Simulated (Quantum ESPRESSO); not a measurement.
# GaAs (F-43m): thermal conductivity from displaced supercells, part 3 of 4

Wanted: κ(T) of GaAs with its sensitivity to mesh, solver and scattering.

Experimental results on record:
- thermal conductivity 45 W/m/K near room temperature (given in “Combining the AFLOW GIBBS and Elastic Libraries to efficiently and robustly screen thermo-mechanical properties of solids”, 2017, arXiv:1611.05714)

Quantum ESPRESSO 7.5; DFT LDA, scalar-relativistic, plane waves, GBRV ultrasoft pseudopotentials.

So far. Step 2 (A first coarse run): The start is under -2.4 GPa at this level and looks like an insulator or semiconductor on this mesh. Step 3 (Relaxation): After the last step pw.x solved the final cell once more on a basis chosen for it, which moves the energy without moving the atoms. The relaxed cell has a = 5.604 Å (conventional setting).

### Step 4. Self-consistent run

A tight ground state at this cell gives the energy of this member; its pressure is the stress at this cutoff, which can carry an offset from the finite basis.

The input, scf.in:

```
 &control
    calculation='scf',
    prefix='x',
    outdir='./tmp',
    pseudo_dir='./pseudo',
    tprnfor=.true.,
    tstress=.true.,
 /
 &system
    ibrav=0,
    nat=2,
    ntyp=2,
    ecutwfc=45.0,
    ecutrho=270.0,
    occupations='smearing',
    smearing='gaussian',
    degauss=0.002,
 /
 &electrons
    conv_thr=1.0d-12,
    mixing_beta=0.7,
    electron_maxstep=100,
 /
ATOMIC_SPECIES
 Ga     69.7230  Ga.upf
 As     74.9216  As.upf
CELL_PARAMETERS angstrom
     0.000000000    2.802000000    2.802000000
     2.802000000    0.000000000    2.802000000
     2.802000000    2.802000000    0.000000000
ATOMIC_POSITIONS crystal
 Ga     0.000000000   0.000000000   0.000000000
 As     0.250000000   0.250000000   0.250000000
K_POINTS automatic
 12 12 12 0 0 0
```

Started as:

```
$ OMP_NUM_THREADS=1 mpirun -n 8 pw.x -nk 8 -in scf.in > scf.out
```

What it wrote:

```text
[banner, memory and clock lines left out]
Program PWSCF v.7.5

     Message from routine setup:
     using ibrav=0 with symmetry is DISCOURAGED, use correct ibrav instead

     G-vector sticks info

     bravais-lattice index     =            0
     lattice parameter (alat)  =       7.4883  a.u.
     unit-cell volume          =     296.9142 (a.u.)^3
     number of atoms/cell      =            2
     number of atomic types    =            2
     number of electrons       =        24.00
     number of Kohn-Sham states=           16
     kinetic-energy cutoff     =      45.0000  Ry
     charge density cutoff     =     270.0000  Ry
     scf convergence threshold =      1.0E-12
     mixing beta               =       0.7000
     number of iterations used =            8  plain     mixing
     Exchange-correlation= SLA  PZ   NOGX NOGC
                           (   1   1   0   0   0   0   0)

     celldm(1)=   7.488279  celldm(2)=   0.000000  celldm(3)=   0.000000
     celldm(4)=   0.000000  celldm(5)=   0.000000  celldm(6)=   0.000000

     crystal axes: (cart. coord. in units of alat)
               a(1) = (   0.000000   0.707107   0.707107 )
               a(2) = (   0.707107   0.000000   0.707107 )
               a(3) = (   0.707107   0.707107   0.000000 )

     reciprocal axes: (cart. coord. in units 2 pi/alat)
               b(1) = ( -0.707107  0.707107  0.707107 )
               b(2) = (  0.707107 -0.707107  0.707107 )
               b(3) = (  0.707107  0.707107 -0.707107 )

     PseudoPot. # 1 for Ga read from file:
     ./pseudo/Ga.upf
     Pseudo is Ultrasoft + core correction, Zval = 19.0
     Using radial grid of  871 points,  6 beta functions with:
                l(1) =   0
                l(2) =   0
                l(3) =   1
                l(4) =   1
                l(5) =   2
                l(6) =   2
     Q(r) pseudized with  8 coefficients,  rinner =    1.250   1.250   1.250
                                                       1.250   1.250

     PseudoPot. # 2 for As read from file:
     ./pseudo/As.upf
     Pseudo is Ultrasoft + core correction, Zval =  5.0
     Using radial grid of  875 points,  6 beta functions with:
                l(1) =   0
                l(2) =   0
                l(3) =   1
                l(4) =   1
                l(5) =   2
                l(6) =   2
     Q(r) pseudized with  8 coefficients,  rinner =    1.300   1.300   1.300
                                                       1.300   1.300

     atomic species   valence    mass     pseudopotential
     Ga               19.00    69.72300     Ga( 1.00)
     As                5.00    74.92160     As( 1.00)

     24 Sym. Ops. (no inversion) found

   Cartesian axes

     site n.     atom                  positions (alat units)
         1        Ga     tau(   1) = (   0.0000000   0.0000000   0.0000000  )
         2        As     tau(   2) = (   0.3535534   0.3535534   0.3535534  )

     number of k points=    72  Gaussian smearing, width (Ry)=  0.0020
                       cart. coord. in units 2pi/alat
        k(    1) = (   0.0000000   0.0000000   0.0000000), wk =   0.0011574
        k(    2) = (   0.0589256   0.0589256  -0.0589256), wk =   0.0092593
        k(    3) = (   0.1178511   0.1178511  -0.1178511), wk =   0.0092593
        k(    4) = (   0.1767767   0.1767767  -0.1767767), wk =   0.0092593
        k(    5) = (   0.2357023   0.2357023  -0.2357023), wk =   0.0092593
        k(    6) = (   0.2946278   0.2946278  -0.2946278), wk =   0.0092593
        k(    7) = (  -0.3535534  -0.3535534   0.3535534), wk =   0.0046296
        k(    8) = (   0.1178511   0.0000000  -0.0000000), wk =   0.0069444
        k(    9) = (   0.1767767   0.0589256  -0.0589256), wk =   0.0277778
        k(   10) = (   0.2357023   0.1178511  -0.1178511), wk =   0.0277778
        k(   11) = (   0.2946278   0.1767767  -0.1767767), wk =   0.0277778
        k(   12) = (   0.3535534   0.2357023  -0.2357023), wk =   0.0277778
        k(   13) = (  -0.2946278  -0.4124790   0.4124790), wk =   0.0277778
        k(   14) = (  -0.2357023  -0.3535534   0.3535534), wk =   0.0277778
        k(   15) = (  -0.1767767  -0.2946278   0.2946278), wk =   0.0277778
        k(   16) = (  -0.1178511  -0.2357023   0.2357023), wk =   0.0277778
[...]
k(   65) = (  -0.2357023  -0.4714045   0.7071068), wk =   0.0277778
        k(   66) = (  -0.1767767  -0.4124790   0.6481812), wk =   0.0555556
        k(   67) = (  -0.1178511  -0.3535534   0.5892557), wk =   0.0277778
        k(   68) = (  -0.1178511  -0.4714045   0.7071068), wk =   0.0277778
        k(   69) = (  -0.0589256  -0.4124790   0.6481812), wk =   0.0555556
        k(   70) = (   0.0000000  -0.3535534   0.5892557), wk =   0.0277778
        k(   71) = (  -0.7071068   0.2357023   0.0000000), wk =   0.0138889
        k(   72) = (  -0.7071068   0.3535534   0.0000000), wk =   0.0069444

     Dense  grid:    22219 G-vectors     FFT dimensions: (  40,  40,  40)

     Smooth grid:    12039 G-vectors     FFT dimensions: (  32,  32,  32)

     Initial potential from superposition of free atoms

     starting charge      22.9998, renormalised to      24.0000
     Starting wfcs are   16 randomized atomic wfcs

     per-process dynamical memory:    27.5 Mb

     Self-consistent Calculation

     iteration #  1     ecut=    45.00 Ry     beta= 0.70
     Davidson diagonalization with overlap
     ethr =  1.00E-02,  avg # of iterations =  4.1

     total energy              =    -450.32902591 Ry
     estimated scf accuracy    <       6.81747574 Ry

     iteration #  2     ecut=    45.00 Ry     beta= 0.70
     Davidson diagonalization with overlap
     ethr =  1.00E-02,  avg # of iterations =  3.0

     total energy              =    -454.05812614 Ry
     estimated scf accuracy    <       6.87281814 Ry

     iteration #  3     ecut=    45.00 Ry     beta= 0.70
     Davidson diagonalization with overlap
     ethr =  1.00E-02,  avg # of iterations =  2.0

     total energy              =    -454.85781091 Ry
     estimated scf accuracy    <       0.43248062 Ry

     iteration #  4     ecut=    45.00 Ry     beta= 0.70
     Davidson diagonalization with overlap
     ethr =  1.80E-03,  avg # of iterations =  1.0

     total energy              =    -454.80239021 Ry
     estimated scf accuracy    <       0.14025697 Ry

     iteration #  5     ecut=    45.00 Ry     beta= 0.70
     Davidson diagonalization with overlap
     ethr =  5.84E-04,  avg # of iterations =  2.0

     total energy              =    -454.82509181 Ry
     estimated scf accuracy    <       0.00302716 Ry

[...]
-5.6701   7.3133   7.3133   7.3133   7.8023  11.0042  11.0042  11.0042

          k = 0.0589 0.0589-0.0589 (  1462 PWs)   bands (ev):

   -86.6759 -86.6758 -86.6758  -7.5798  -7.5707  -7.5707  -7.4858  -7.4858
    -5.5846   6.0589   7.1936   7.1936   8.6609  11.1598  11.1803  11.1803

          k = 0.1179 0.1179-0.1179 (  1495 PWs)   bands (ev):

   -86.6766 -86.6760 -86.6760  -7.5986  -7.5660  -7.5660  -7.4859  -7.4859
    -5.3360   4.5213   6.9143   6.9143   8.9081  11.5714  11.5714  11.9747

          k = 0.1768 0.1768-0.1768 (  1507 PWs)   bands (ev):

   -86.6766 -86.6763 -86.6763  -7.6218  -7.5601  -7.5601  -7.4853  -7.4853
    -4.9482   3.0546   6.6053   6.6053   8.7009  11.8941  11.8941  13.2640

          k = 0.2357 0.2357-0.2357 (  1501 PWs)   bands (ev):

   -86.6765 -86.6762 -86.6762  -7.6430  -7.5551  -7.5551  -7.4838  -7.4838
    -4.4723   1.7760   6.3487   6.3487   8.4547  11.9860  11.9860  14.5407

          k = 0.2946 0.2946-0.2946 (  1498 PWs)   bands (ev):

   -86.6765 -86.6762 -86.6762  -7.6574  -7.5521  -7.5521  -7.4821  -7.4821
    -4.0228   0.8339   6.1839   6.1839   8.2883  11.9441  11.9441  14.9566

          k =-0.3536-0.3536 0.3536 (  1502 PWs)   bands (ev):

   -86.6768 -86.6761 -86.6761  -7.6625  -7.5512  -7.5512  -7.4813  -7.4813
    -3.8203   0.4656   6.1274   6.1274   8.2309  11.9131  11.9131  14.9371

          k = 0.1179 0.0000-0.0000 (  1471 PWs)   bands (ev):

   -86.6761 -86.6758 -86.6758  -7.5841  -7.5690  -7.5690  -7.4871  -7.4847
    -5.5562   6.0124   6.9620   6.9620   9.0708  10.6231  11.4926  11.4926

          k = 0.1768 0.0589-0.0589 (  1491 PWs)   bands (ev):

[...]
k = 0.2357 0.1179-0.1179 (  1511 PWs)   bands (ev):

[...]
k = 0.2946 0.1768-0.1768 (  1505 PWs)   bands (ev):

[...]
k = 0.3536 0.2357-0.2357 (  1512 PWs)   bands (ev):

[...]
k =-0.2946-0.4125 0.4125 (  1508 PWs)   bands (ev):

[...]
k =-0.2357-0.3536 0.3536 (  1506 PWs)   bands (ev):

[...]
k =-0.1768-0.2946 0.2946 (  1507 PWs)   bands (ev):

[...]
k =-0.1179-0.2357 0.2357 (  1507 PWs)   bands (ev):

[...]
k =-0.0589-0.1768 0.1768 (  1499 PWs)   bands (ev):

[...]
k =-0.0000-0.1179 0.1179 (  1496 PWs)   bands (ev):

[...]
k = 0.2357 0.0000-0.0000 (  1507 PWs)   bands (ev):

[...]
k = 0.2946 0.0589-0.0589 (  1504 PWs)   bands (ev):

[...]
k = 0.3536 0.1179-0.1179 (  1516 PWs)   bands (ev):

[...]
k = 0.4125 0.1768-0.1768 (  1509 PWs)   bands (ev):

[...]
k =-0.2357-0.4714 0.4714 (  1517 PWs)   bands (ev):

[...]
k =-0.1768-0.4125 0.4125 (  1510 PWs)   bands (ev):

[...]
k =-0.1179-0.3536 0.3536 (  1509 PWs)   bands (ev):

[...]
k =-0.0589-0.2946 0.2946 (  1518 PWs)   bands (ev):

[...]
k = 0.0000-0.2357 0.2357 (  1502 PWs)   bands (ev):

[...]
k = 0.3536 0.0000 0.0000 (  1491 PWs)   bands (ev):

[...]
k = 0.4125 0.0589-0.0589 (  1515 PWs)   bands (ev):

[...]
k = 0.4714 0.1179-0.1179 (  1511 PWs)   bands (ev):

[...]
k =-0.1768-0.5303 0.5303 (  1515 PWs)   bands (ev):

[...]
k =-0.1179-0.4714 0.4714 (  1518 PWs)   bands (ev):

[...]
k =-0.0589-0.4125 0.4125 (  1515 PWs)   bands (ev):

[...]
k = 0.0000-0.3536 0.3536 (  1522 PWs)   bands (ev):

[...]
k = 0.4714 0.0000-0.0000 (  1527 PWs)   bands (ev):

[...]
k = 0.5303 0.0589-0.0589 (  1520 PWs)   bands (ev):

[...]
k =-0.1179-0.5893 0.5893 (  1511 PWs)   bands (ev):

[...]
k =-0.0589-0.5303 0.5303 (  1515 PWs)   bands (ev):

[...]
k = 0.5893 0.0000-0.0000 (  1524 PWs)   bands (ev):

[...]
k = 0.0000-0.5893 0.5893 (  1518 PWs)   bands (ev):

[...]
k =-0.7071 0.0000 0.0000 (  1524 PWs)   bands (ev):

[...]
k = 0.2357 0.1179 0.0000 (  1502 PWs)   bands (ev):

[...]
k = 0.2946 0.1768-0.0589 (  1510 PWs)   bands (ev):

[...]
k = 0.3536 0.2357-0.1179 (  1517 PWs)   bands (ev):

[...]
k = 0.3536 0.1179 0.0000 (  1507 PWs)   bands (ev):

[...]
k = 0.4125 0.1768-0.0589 (  1516 PWs)   bands (ev):

[...]
k = 0.0000-0.2357 0.3536 (  1522 PWs)   bands (ev):

[...]
k = 0.4714 0.1179-0.0000 (  1522 PWs)   bands (ev):

[...]
k =-0.1179-0.5893 0.7071 (  1523 PWs)   bands (ev):

[...]
k =-0.0589-0.5303 0.6482 (  1520 PWs)   bands (ev):

[...]
k =-0.0000-0.4714 0.5893 (  1520 PWs)   bands (ev):

[...]
k =-0.7071 0.1179-0.0000 (  1532 PWs)   bands (ev):

[...]
k =-0.2357-0.4714 0.7071 (  1508 PWs)   bands (ev):

[...]
k =-0.1768-0.4125 0.6482 (  1519 PWs)   bands (ev):

[...]
k =-0.1179-0.3536 0.5893 (  1518 PWs)   bands (ev):

[...]
k =-0.1179-0.4714 0.7071 (  1523 PWs)   bands (ev):

[...]
k =-0.0589-0.4125 0.6482 (  1516 PWs)   bands (ev):

   -86.6766 -86.6765 -86.6764  -7.6814  -7.5381  -7.5247  -7.4985  -7.4802
    -3.0626   0.5422   3.4774   4.2389  10.8319  12.0207  13.0016  14.4079

          k = 0.0000-0.3536 0.5893 (  1519 PWs)   bands (ev):

   -86.6766 -86.6766 -86.6764  -7.6788  -7.5403  -7.5264  -7.4964  -7.4816
    -3.1338   0.6216   3.3619   4.4494  11.0628  12.3763  12.6417  14.2959

          k =-0.7071 0.2357 0.0000 (  1522 PWs)   bands (ev):

   -86.6768 -86.6766 -86.6763  -7.6858  -7.5330  -7.5229  -7.5024  -7.4776
    -2.9978   0.4408   3.8264   3.9656  10.4891  10.7197  14.4490  14.7382

          k =-0.7071 0.3536 0.0000 (  1540 PWs)   bands (ev):

   -86.6768 -86.6768 -86.6767  -7.6819  -7.5385  -7.5235  -7.4980  -7.4811
    -2.9813   0.4944   3.6264   3.8144  11.9626  11.9740  12.7123  13.2790

     the Fermi energy is     7.6375 ev

!    total energy              =    -454.82633693 Ry
     estimated scf accuracy    <          1.9E-15 Ry
     smearing contrib. (-TS)   =      -0.00000000 Ry
     internal energy E=F+TS    =    -454.82633693 Ry

     The total energy is F=E-TS. E is the sum of the following terms:
     one-electron contribution =    -404.53870861 Ry
     hartree contribution      =     210.12545105 Ry
     xc contribution           =     -78.90977241 Ry
     ewald contribution        =    -181.50330695 Ry

     convergence has been achieved in  16 iterations

     Forces acting on atoms (cartesian axes, Ry/au):

     atom    1 type  1   force =     0.00000000    0.00000000    0.00000000
     atom    2 type  2   force =     0.00000000    0.00000000    0.00000000

     Total force =     0.000000     Total SCF correction =     0.000000

     Computing stress (Cartesian axis) and pressure

          total   stress  (Ry/bohr**3)                   (kbar)     P=       -0.51
  -0.00000344   0.00000000   0.00000000           -0.51        0.00        0.00
   0.00000000  -0.00000344  -0.00000000            0.00       -0.51       -0.00
   0.00000000  -0.00000000  -0.00000344            0.00       -0.00       -0.51

     XML data file, charge density, pseudopotentials, collected wavefunctions
```

Elapsed: 5.7 s, on 8 MPI ranks of Arm Neoverse V2, shared host; 45 s of CPU time.

This step gave:

| Item | Value |
| --- | --- |
| pressure | -0.05100 GPa |
| gap on the k-mesh | 0.4890 eV |

On a basis chosen for the relaxed cell the pressure is -0.051 GPa, small enough for phonons.

(Part 3 of 4 ends here.)

[Logs are printed without paths, hosts, clocks, repeated set-up lines and the standing remarks that a program may print on its own settings, such as how far it seeks lower states.]

[Hosts, paths, dates, database ids (printed as entryN), source tags and the programs' standing remarks are cut or masked in the printed files.]

[A step with changed settings may run another functional than the one named; its input shows which.]

[Of the runs on displaced cells, only some may be shown.]
